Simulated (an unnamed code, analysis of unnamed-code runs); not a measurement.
# Charge state 0 of Mg_i (7-fold void) in MgB2C2 (Pnnm)

How does the lattice of MgB2C2 (Pnnm) respond to Mg_i (7-fold void) at charge 0, and which states lie at the filling edge? The model is a cell of 60 host atoms with 1 Mg put in.

Program: the unnamed code. Level of theory: plane-wave PAW DFT, PBEsol; relaxation and single points of a defect supercell. Results are calculated unless marked as measured.

## 1. Starting point

The cell holds 61 atoms: 13 Mg, 24 B and 24 C. Cell: a = 8.528 Å, b = 8.528 Å, c = 8.298 Å, α = 90.0°, β = 90.0°, γ = 65.6°. It derives from MgB2C2 (space group Pnnm). Nearest the centre at fractional (0.770, 0.185, 0.168): Mg61 at 0.00 Å, C15 at 2.12 Å, B32 at 2.12 Å, C13 at 2.12 Å, B6 at 2.12 Å, B12 at 2.13 Å, C38 at 2.25 Å, C18 at 2.26 Å.

Known beforehand: the electronic dielectric constant, (10.49, 6.47, 9.36), and the static one, (15.97, 10.30, 13.23), from a response run on this crystal (DFPT, PBEsol) at that run's own cell.

The cell's shortest repeat is 8.3 Å.

The total moment is held at 2 μB.

## 2. Geometry, PBEsol

Each atom starts 0.05 Å or so off its site in a random direction: a symmetric start keeps its symmetry, and would miss off-centre moves and Jahn–Teller distortions. Forces are taken at the zone centre alone. The moment is locked at 2 μB to get this spin state; other moments, where tried, are runs of their own.

q0_M2.relax_smeared/input.yaml reads:

```yaml
crystal:
  lattice:
    - [4.61713647, 7.17054466, 0.0]
    - [-4.61713647, 7.17054466, 0.0]
    - [0.0, 0.0, 8.29776874]
  atoms:
    - { symbol: Mg, position: [0.0, 0.5, 0.16666667] }
    - { symbol: Mg, position: [0.5, 0.0, 0.16666667] }
    - { symbol: Mg, position: [0.0, 0.0, 0.0] }
    - { symbol: Mg, position: [0.5, 0.5, 0.0] }
    - { symbol: B, position: [0.30686821, 0.42273103, 0.16666667] }
    - { symbol: B, position: [0.80686821, 0.92273103, 0.16666667] }
    - { symbol: B, position: [0.19313179, 0.07726897, 0.16666667] }
    - { symbol: B, position: [0.69313179, 0.57726897, 0.16666667] }
    - { symbol: B, position: [0.42273103, 0.80686821, 0.0] }
    - { symbol: B, position: [0.92273103, 0.30686821, 0.0] }
    - { symbol: B, position: [0.07726897, 0.69313179, 0.0] }
    - { symbol: B, position: [0.57726897, 0.19313179, 0.0] }
    - { symbol: C, position: [0.002565, 0.21825059, 0.16666667] }
    - { symbol: C, position: [0.502565, 0.71825059, 0.16666667] }
    - { symbol: C, position: [0.497435, 0.28174941, 0.16666667] }
    - { symbol: C, position: [0.997435, 0.78174941, 0.16666667] }
    - { symbol: C, position: [0.21825059, 0.502565, 0.0] }
    - { symbol: C, position: [0.71825059, 0.002565, 0.0] }
    - { symbol: C, position: [0.28174941, 0.997435, 0.0] }
    - { symbol: C, position: [0.78174941, 0.497435, 0.0] }
    - { symbol: Mg, position: [0.0, 0.5, 0.5] }
    - { symbol: Mg, position: [0.5, 0.0, 0.5] }
    - { symbol: Mg, position: [0.0, 0.0, 0.33333333] }
    - { symbol: Mg, position: [0.5, 0.5, 0.33333333] }
    - { symbol: B, position: [0.30686821, 0.42273103, 0.5] }
    - { symbol: B, position: [0.80686821, 0.92273103, 0.5] }
    - { symbol: B, position: [0.19313179, 0.07726897, 0.5] }
    - { symbol: B, position: [0.69313179, 0.57726897, 0.5] }
    - { symbol: B, position: [0.42273103, 0.80686821, 0.33333333] }
    - { symbol: B, position: [0.92273103, 0.30686821, 0.33333333] }
    - { symbol: B, position: [0.07726897, 0.69313179, 0.33333333] }
    - { symbol: B, position: [0.57726897, 0.19313179, 0.33333333] }
    - { symbol: C, position: [0.002565, 0.21825059, 0.5] }
    - { symbol: C, position: [0.502565, 0.71825059, 0.5] }
    - { symbol: C, position: [0.497435, 0.28174941, 0.5] }
    - { symbol: C, position: [0.997435, 0.78174941, 0.5] }
    - { symbol: C, position: [0.21825059, 0.502565, 0.33333333] }
    - { symbol: C, position: [0.71825059, 0.002565, 0.33333333] }
    - { symbol: C, position: [0.28174941, 0.997435, 0.33333333] }
    - { symbol: C, position: [0.78174941, 0.497435, 0.33333333] }
    - { symbol: Mg, position: [0.0, 0.5, 0.83333333] }
    - { symbol: Mg, position: [0.5, 0.0, 0.83333333] }
    - { symbol: Mg, position: [0.0, 0.0, 0.66666667] }
    - { symbol: Mg, position: [0.5, 0.5, 0.66666667] }
    - { symbol: B, position: [0.30686821, 0.42273103, 0.83333333] }
    - { symbol: B, position: [0.80686821, 0.92273103, 0.83333333] }
    - { symbol: B, position: [0.19313179, 0.07726897, 0.83333333] }
    - { symbol: B, position: [0.69313179, 0.57726897, 0.83333333] }
    - { symbol: B, position: [0.42273103, 0.80686821, 0.66666667] }
    - { symbol: B, position: [0.92273103, 0.30686821, 0.66666667] }
    - { symbol: B, position: [0.07726897, 0.69313179, 0.66666667] }
    - { symbol: B, position: [0.57726897, 0.19313179, 0.66666667] }
    - { symbol: C, position: [0.002565, 0.21825059, 0.83333333] }
    - { symbol: C, position: [0.502565, 0.71825059, 0.83333333] }
    - { symbol: C, position: [0.497435, 0.28174941, 0.83333333] }
    - { symbol: C, position: [0.997435, 0.78174941, 0.83333333] }
    - { symbol: C, position: [0.21825059, 0.502565, 0.66666667] }
    - { symbol: C, position: [0.71825059, 0.002565, 0.66666667] }
    - { symbol: C, position: [0.28174941, 0.997435, 0.66666667] }
    - { symbol: C, position: [0.78174941, 0.497435, 0.66666667] }
    - { symbol: Mg, position: [0.769781, 0.184633, 0.167734] }
  host:
    repeats: [1, 1, 3]
    atoms:
      - { symbol: Mg, position: [0.0, 0.5, 0.5] }
      - { symbol: Mg, position: [0.5, 0.0, 0.5] }
      # ... 18 more atoms of the perfect host
basis:
  ecutwfc: 420
  xc_grid: 2
hamiltonian:
  xc: pbesol
  pseudopotentials: { kind: paw, paw: { folder: soft_1 }, xc_functional: pbe }
kpoints:
  mp_grid: { grid: [1, 1, 1] }
magnetization:
  spin_polarized: true
  initial_magnetization: 2
  spin_locking: { lock_magnetization: hard }
scf:
  occupations: { method: fermi_dirac, width: 0.01 }
  max_iter: 100
output:
  forces: true
  charged_corrections:
    epsilon: [10.49, 6.47, 9.36]
    static_epsilon: [15.97, 10.3, 13.23]
    defect_position: [0.769781, 0.184633, 0.167734]
relax:
  f_tol: 0.01
  max_steps: 80
  random_displacement: { amplitude: 0.05, seed: 2140 }
checkpoint:
  write: "../q0_M2.relax_smeared.run"
  compress: false
  write_wavefunctions: true
  write_every: 100000
```

Started as:

```console
$ dft run input.yaml --threads 4 --pin off --max-ram 7536MiB --backend cpu --events-out ev --progress --plain --runs-dir out
```

Numbers of over 12 decimals in the logs are rounded to 6 here.

The program printed:

```text
[... repeated set-up lines and file paths are left out, and long positions are rounded to six places ...]
Engine: dft, aarch64-unknown-linux-gnu
Pseudopotentials: kind: paw
Pseudopotential: Mg, paw, valence charge 10, recommended cutoff 420 eV (normal), soft_1/Mg.paw
Pseudopotential: B, paw, valence charge 3, recommended cutoff 420 eV (normal), soft_1/B.paw
Pseudopotential: C, paw, valence charge 4, recommended cutoff 420 eV (normal), soft_1/C.paw
Functional definition: PBEsol
  exchange = pbesol_x
  correlation = pbesol_c
Crystal: 61 atoms, lattice volume = 549.435 Å³
Basis set: ecut = 420 eV, 10723 PW (Γ), exchange–correlation on 120×120×120 points (8 copies of the dense FFT grid, shifted against one another)
Bands: 211, of which v1, the nominal top of the filled ones, is band 149 counted from 1 (148 counted from 0)
Symmetry: 1 space group operations
k-points: 1
Non-local potential: Mg, projectors of the file, l = 0: 3, l = 1: 2, l = 2: 1
Non-local potential: B, projectors of the file, l = 0: 2, l = 1: 2, l = 2: 1
Non-local potential: C, projectors of the file, l = 0: 2, l = 1: 2, l = 2: 1
PAW form: soft (Blöchl's): semilocal exchange-correlation on the pseudo side does not see the compensation charge
PAW frozen core: Mg, regenerated for the run's functional, and the local potential with it (the file was generated under x = pbe(κ = 0.804, μ = 0.219515), c = pbe(β = 0.066725))
PAW frozen core: B, regenerated for the run's functional, and the local potential with it (the file was generated under x = pbe(κ = 0.804, μ = 0.219515), c = pbe(β = 0.066725))
PAW frozen core: C, regenerated for the run's functional, and the local potential with it (the file was generated under x = pbe(κ = 0.804, μ = 0.219515), c = pbe(β = 0.066725))
PAW one-centre angular grid: Mg, 110 points (default); XC on 64 Gauss nodes
PAW one-centre angular grid: B, 110 points (default); XC on 64 Gauss nodes
PAW one-centre angular grid: C, 110 points (default); XC on 64 Gauss nodes
Initial density: superposition of atomic densities (chi_scale 0.1, normalization cell, long waves kept (reshape's long-wave potential 0.19 eV rms))
Starting moments: Σ|m| = 2 μB on 61 of 61 sites
Initial wavefunctions: pseudopotential atomic-orbital guess
Functional: x = pbesol(κ = 0.804, μ = 0.123457), c = pbesol(β = 0.046)
SCF iter   1: F=—  HF=-34472.112293 eV  |F-HF|=—  |Δ(HF+E_count)|=         —  Δρ=5.44e-2 (↑5.22e-2 ↓5.44e-2)  dr2=7.84e1  dr2_m=8.34e-2  M=2.000 μB ∫|m|=2.005 μB  β_m=0.30  ethr=3.10e-3  ⟨swp⟩=6.0  Hψ=1784  notcnv=0  defer=36
preconditioner: auto → Resta (q_TF=auto, 2.464 Å⁻¹)  ε∞=3.8  [insulator: Δε(μ)=0.624 eV  Ē_g=13.081 eV  σ=0.010 eV  W_gap=1.00  n_scr=148 (ndim 8)  ℏωp=22.1 eV  f_vac=0.000  D(μ)=0.00/eV (n_scr^D=0)  ε∞_Penn≈3.8]
spin=Collinear: Resta preconditioning applied to the charge; magnetization (m = ρ↑ − ρ↓) channel mixes plain (no charge-response kernel on spin).
SCF iter   2: F=—  HF=-34456.770128 eV  |F-HF|=—  |Δ(HF+E_count)|=    1.53e1  Δρ=3.56e-2 (↑3.39e-2 ↓3.56e-2)  dr2=3.29e1  dr2_m=3.66e-2  M=2.000 μB ∫|m|=2.012 μB  β_m=0.55  ethr=3.10e-3  ⟨swp⟩=2.0  Hψ=675  notcnv=0  defer=113
SCF iter   3: F=—  HF=-34445.479139 eV  |F-HF|=—  |Δ(HF+E_count)|=    1.13e1  Δρ=6.58e-3 (↑6.32e-3 ↓6.58e-3)  dr2=1.12e0  dr2_m=3.69e-3  M=2.000 μB ∫|m|=2.097 μB  β_m=0.65  ethr=3.10e-3  ⟨swp⟩=4.0  Hψ=526  notcnv=0  defer=113
SCF iter   4: F=—  HF=-34445.188752 eV  |F-HF|=—  |Δ(HF+E_count)|=   2.90e-1  Δρ=1.70e-3 (↑1.70e-3 ↓1.61e-3)  dr2=6.36e-2  dr2_m=5.97e-4  M=2.000 μB ∫|m|=2.154 μB  β_m=0.80  ethr=3.74e-4  ⟨swp⟩=2.0  Hψ=674  notcnv=0  defer=114
SCF iter   5: F=—  HF=-34445.195636 eV  |F-HF|=—  |Δ(HF+E_count)|=   6.88e-3  Δρ=5.26e-4 (↑5.26e-4 ↓5.10e-4)  dr2=1.17e-2  dr2_m=9.58e-5  M=2.000 μB ∫|m|=2.177 μB  β_m=0.80  ethr=2.13e-5  ⟨swp⟩=3.0  Hψ=586  notcnv=0  defer=114
SCF iter   6: F=—  HF=-34445.196290 eV  |F-HF|=—  |Δ(HF+E_count)|=   6.54e-4  Δρ=1.72e-4 (↑1.57e-4 ↓1.72e-4)  dr2=7.57e-4  dr2_m=4.65e-6  M=2.000 μB ∫|m|=2.187 μB  β_m=0.90  ethr=3.92e-6  ⟨swp⟩=3.0  Hψ=525  notcnv=0  defer=114
SCF iter   7: F=—  HF=-34445.196731 eV  |F-HF|=—  |Δ(HF+E_count)|=   4.41e-4  Δρ=6.02e-5 (↑6.02e-5 ↓6.02e-5)  dr2=1.09e-4  dr2_m=4.53e-7  M=2.000 μB ∫|m|=2.189 μB  β_m=0.87  ethr=2.54e-7  ⟨swp⟩=2.0  Hψ=717  notcnv=0  defer=114
SCF iter   8: F=—  HF=-34445.196737 eV  |F-HF|=—  |Δ(HF+E_count)|=   6.40e-6  Δρ=1.45e-5 (↑1.45e-5 ↓1.39e-5)  dr2=5.64e-6  dr2_m=4.73e-8  M=2.000 μB ∫|m|=2.190 μB  β_m=0.90  ethr=3.66e-8  ⟨swp⟩=2.0  Hψ=603  notcnv=0  defer=114
SCF iter   9: F=-34445.196738 eV  HF=-34445.196738 eV  |F-HF|=2.00e-7  |Δ(HF+E_count)|=   7.92e-7  Δρ=4.19e-6 (↑4.12e-6 ↓4.19e-6)  dr2=5.50e-7  dr2_m=3.57e-9  M=2.000 μB ∫|m|=2.189 μB  ethr=8.39e-10  ⟨swp⟩=4.0  Hψ=1012  notcnv=0
SCF 1 converged in 9 iterations: F = -34445.196738 eV  dr2 = 5.50e-7
  greatest PAW one-centre occupation: 1.000 electrons in one spin orbital (limit 2), on the Mg atom at site 60 (counted from 0), in its partial waves of l = 1
relax step   1: F+E_penalty+E_count = -34445.19673797 eV  Δ(F+E_penalty+E_count) = +0.000e0 eV  max|allowed force component| = 3.797e0 eV/Å  Δτ_max = 0.0000 Å  (9 SCF iters, dr2 threshold 2.50e-6 eV, accepted)
[... the SCF cycles and remarks between the steps are left out from here to the last step ...]
relax step   2: F+E_penalty+E_count = -34447.49839042 eV  Δ(F+E_penalty+E_count) = -2.302e0 eV  max|allowed force component| = 1.767e0 eV/Å  Δτ_max = 0.1039 Å  (6 SCF iters, dr2 threshold 1.00e-4 eV, accepted)
relax step   3: F+E_penalty+E_count = -34448.49376547 eV  Δ(F+E_penalty+E_count) = -9.954e-1 eV  max|allowed force component| = 6.630e-1 eV/Å  Δτ_max = 0.2000 Å  (6 SCF iters, dr2 threshold 1.00e-4 eV, accepted)
relax step   4: F+E_penalty+E_count = -34448.62308147 eV  Δ(F+E_penalty+E_count) = -1.293e-1 eV  max|allowed force component| = 9.529e-2 eV/Å  Δτ_max = 0.2000 Å  (5 SCF iters, dr2 threshold 6.19e-5 eV, accepted)
relax step   5: F+E_penalty+E_count = -34448.62605716 eV  Δ(F+E_penalty+E_count) = -2.976e-3 eV  max|allowed force component| = 3.178e-2 eV/Å  Δτ_max = 0.0214 Å  (6 SCF iters, dr2 threshold 5.68e-7 eV, accepted)
SCF iter   1: F=—  HF=-34448.630491 eV  |F-HF|=—  |Δ(HF+E_count)|=         —  Δρ=7.26e-4 (↑6.78e-4 ↓7.26e-4)  dr2=9.54e-3  dr2_m=2.23e-5  M=2.000 μB ∫|m|=2.212 μB  β_m=0.30  ethr=3.98e-5  ⟨swp⟩=5.5  Hψ=1082  notcnv=0  defer=112
SCF iter   2: F=—  HF=-34448.629043 eV  |F-HF|=—  |Δ(HF+E_count)|=   1.45e-3  Δρ=5.13e-4 (↑4.78e-4 ↓5.13e-4)  dr2=4.02e-3  dr2_m=1.11e-5  M=2.000 μB ∫|m|=2.212 μB  β_m=0.60  ethr=3.20e-6  ⟨swp⟩=1.0  Hψ=486  notcnv=0  defer=112
SCF iter   3: F=—  HF=-34448.628034 eV  |F-HF|=—  |Δ(HF+E_count)|=   1.01e-3  Δρ=6.77e-5 (↑6.37e-5 ↓6.77e-5)  dr2=5.83e-5  dr2_m=2.26e-7  M=2.000 μB ∫|m|=2.212 μB  β_m=0.74  ethr=1.35e-6  ⟨swp⟩=2.0  Hψ=474  notcnv=0  defer=112
SCF iter   4: F=—  HF=-34448.628216 eV  |F-HF|=—  |Δ(HF+E_count)|=   1.82e-4  Δρ=1.04e-5 (↑1.02e-5 ↓1.04e-5)  dr2=2.21e-6  dr2_m=9.52e-9  M=2.000 μB ∫|m|=2.212 μB  β_m=0.78  ethr=1.96e-8  ⟨swp⟩=2.0  Hψ=504  notcnv=0  defer=112
SCF iter   5: F=—  HF=-34448.628216 eV  |F-HF|=—  |Δ(HF+E_count)|=   2.15e-7  Δρ=3.50e-6 (↑3.33e-6 ↓3.50e-6)  dr2=2.86e-7  dr2_m=8.10e-10  M=2.000 μB ∫|m|=2.212 μB  β_m=0.83  ethr=7.40e-10  ⟨swp⟩=2.0  Hψ=576  notcnv=0  defer=112
SCF iter   6: F=-34448.628216 eV  HF=-34448.628216 eV  |F-HF|=7.86e-10  |Δ(HF+E_count)|=   4.69e-8  Δρ=1.12e-6 (↑1.12e-6 ↓1.10e-6)  dr2=3.66e-8  dr2_m=8.51e-11  M=2.000 μB ∫|m|=2.212 μB  ethr=3.36e-11  ⟨swp⟩=3.5  Hψ=1027  notcnv=0
SCF 6 converged in 6 iterations: F = -34448.628216 eV  dr2 = 3.66e-8
relax step   6: F+E_penalty+E_count = -34448.62821614 eV  Δ(F+E_penalty+E_count) = -2.159e-3 eV  max|allowed force component| = 5.525e-3 eV/Å  Δτ_max = 0.0103 Å  (6 SCF iters, accepted)
NSCF: frozen V_eff on 1 k-points
the band table was solved once a step of the walk had ended and its energy, with any forces and stress, was formed, with the checks that follow a solve (1837 applications of the Hamiltonian). They found nothing against the state; [...]
SCF converged after 6 iterations
Stability checked in part: among states of this total moment the steps that led to this state did not find it unstable. No probe was made; neither looks for a lower state of another moment (fixed_total_moment; see scf.lower_state_search)
Magnetization: 2.0000 μB (150.0000 up, 148.0000 down)
Absolute magnetization: 2.2129 μB (∫|ρ↑−ρ↓|, with the PAW one-centre terms)
Spin contamination: 0.0050 ħ² per cell (⟨S²⟩ above its minimum at these occupations)
Per-site moments (μB) at R_I (Å): [(0.00336587, 0.955059), (0.00336577, 0.955059), (0.00350666, 0.932380), [... 58 left out ...]
Free energy (F): -34448.628216 eV
Harris-Foulkes:  -34448.628216 eV  (|F-HF|=7.86e-10)
Internal energy: -34448.628216 eV  (E = F + TS)
E sigma→0 (E₀):  -34448.628216 eV
Fermi energy:    9.632739 (↑ 9.809688, ↓ 9.113030) eV
--- Per-component energies (eV) ---
  E_band       = -3886.528998
  E_kinetic    = 4247.180156
  E_local      = -24826.053507  (includes V_loc(G=0)·N_el)
  E_nonlocal   = 3289.345769
  E_hartree    = 8485.009982
  E_xc         = -2270.406845
  E_vxc        = -2787.273999  (∫ρ·V_xc dr)
  E_paw        = -7864.794117  (= ΣΔE_a)
  E_vpaw       = -779.744588  (= ΣTr[D̂ρ^β])
  E_aug_tail   = -0.001218  (compensation charges beyond the density's cutoff)
  E_ewald      = -15510.533120
  E_core_change = 1.624684  (= ΣΔE_core)
  E_smearing   = -0.000000  (= −TS)
  E_closure    = -0.000000  (closes the sum)
  Σ components = -34448.628216   (vs F -34448.628216, Δ=0.00e0)
--- Forces (eV/Å), atoms counted from 1 ---
  atom   1  Mg     0.00101572    -0.00117690    -0.00003576
  atom   2  Mg    -0.00099371     0.00095858    -0.00017043
  atom   3  Mg     0.00021504     0.00141379     0.00029529
  [... 2 atoms left out ...]
  atom   6  B      0.00099557    -0.00184763    -0.00000041
  [... 5 atoms left out ...]
  atom  12  B     -0.00080963     0.00188717     0.00031553
  atom  13  C     -0.00287199     0.00118795     0.00040300
  [... 1 atom left out ...]
  atom  15  C      0.00310228    -0.00033358     0.00025499
  [... 2 atoms left out ...]
  atom  18  C      0.00084052    -0.00111555     0.00108216
  [... 4 atoms left out ...]
  atom  23  Mg    -0.00002002     0.00134656    -0.00029688
  [... 8 atoms left out ...]
  atom  32  B     -0.00076690     0.00108983    -0.00030207
  [... 5 atoms left out ...]
  atom  38  C      0.00033878    -0.00105334    -0.00100079
  [... 22 atoms left out ...]
  atom  61  Mg     0.00083861     0.00068461     0.00031925
  max |Σ_I F_I| component: 1.72e-6 eV/Å
--- Band table (eV) ---
  k-point 0 ↑: bands = ["-66.5724", "-66.5036", "-66.5034", "-66.5006", [... 203 left out ...] "17.3344", "17.3994", "17.4362", "17.4688"]
  k-point 0 ↓: bands = ["-66.5598", "-66.5026", "-66.5025", "-66.4997", [... 203 left out ...] "17.3821", "17.4504", "17.4891", "17.5535"]
--- Relaxed structure (6 steps of the walk, 6 accepted, 0 SCFs on fresh bases) ---
  F+E_penalty+E_count = -34448.62821614 eV   max|allowed force component| = 5.525e-3 eV/Å
  atoms:
    - { symbol: Mg, position: [-0.014846, 0.510936, 0.167136] }
    - { symbol: Mg, position: [0.513138, -0.013214, 0.167138] }
    - { symbol: Mg, position: [0.035470, -0.021462, -0.003096] }
    [... 2 atoms left out ...]
    - { symbol: B, position: [0.816003, 0.925364, 0.167136] }
    [... 5 atoms left out ...]
    - { symbol: B, position: [0.568146, 0.192614, -0.003270] }
    - { symbol: C, position: [0.010493, 0.221007, 0.167133] }
    [... 1 atom left out ...]
    - { symbol: C, position: [0.487776, 0.276710, 0.167134] }
    [... 2 atoms left out ...]
    - { symbol: C, position: [0.727386, 0.007306, 0.000949] }
    [... 4 atoms left out ...]
    - { symbol: Mg, position: [0.035470, -0.021460, 0.337365] }
    [... 8 atoms left out ...]
    - { symbol: B, position: [0.568162, 0.192619, 0.337539] }
    [... 5 atoms left out ...]
    - { symbol: C, position: [0.727383, 0.007294, 0.333322] }
    [... 22 atoms left out ...]
    - { symbol: Mg, position: [0.749130, 0.248863, 0.167116] }
```

The job ended after 26 s (4 threads of Arm Neoverse V2, shared host; peak memory 0.99 GiB; 1.7 min of CPU time).

The steps of the relaxation:

```
step  energy less that of the first step (eV)  largest force component (eV/Å)
   1                                   0.0000                          3.7972
   2                                  -2.3017                          1.7667
   3                                  -3.2970                          0.6630
   4                                  -3.4263                          0.0953
   5                                  -3.4293                          0.0318
   6                                  -3.4315                          0.0055
```

The atoms that moved most (Å, from the sites as typed, ahead of the random displacement, the mean shift of all atoms taken out):

```
atom      dx      dy      dz  length
Mg61  -0.387   0.321  -0.009   0.503
Mg23   0.268   0.109   0.030   0.291
 Mg3   0.268   0.109  -0.029   0.291
Mg24  -0.255  -0.120   0.030   0.284
 Mg4  -0.255  -0.120  -0.029   0.283
  B5  -0.011  -0.156   0.000   0.156
  B7   0.024   0.145   0.000   0.147
 C37   0.016  -0.131   0.005   0.132
```

The largest force component ends at 0.0055 eV/Å, within the tolerance of 0.01 eV/Å. The energy fell by 3.43 eV, counted from the randomly displaced start.

Neighbours of Mg61 at the end:

```
atom  distance (Å)
 C15         2.142
 C13         2.142
 B12         2.286
 B10         2.286
 B32         2.286
 B30         2.286
 C18         2.549
 C20         2.549
 C38         2.549
 C40         2.549
  B6         2.576
  B8         2.576
```

[end of part 1 of 2]

[Logs are printed without paths, hosts, clocks, repeated set-up lines and the standing remarks that a program may print on its own settings, such as how far it seeks lower states.]

[Hosts, paths, dates, database ids (printed as entryN), source tags and the programs' standing remarks are cut or masked in the printed files.]

[A defect's name tells the site on which it was built; relaxed atoms can leave that site.]

[For some hosts the program warned that the k-mesh of the response run may be too coarse for force constants and the static dielectric constant; such warnings are not shown here.]
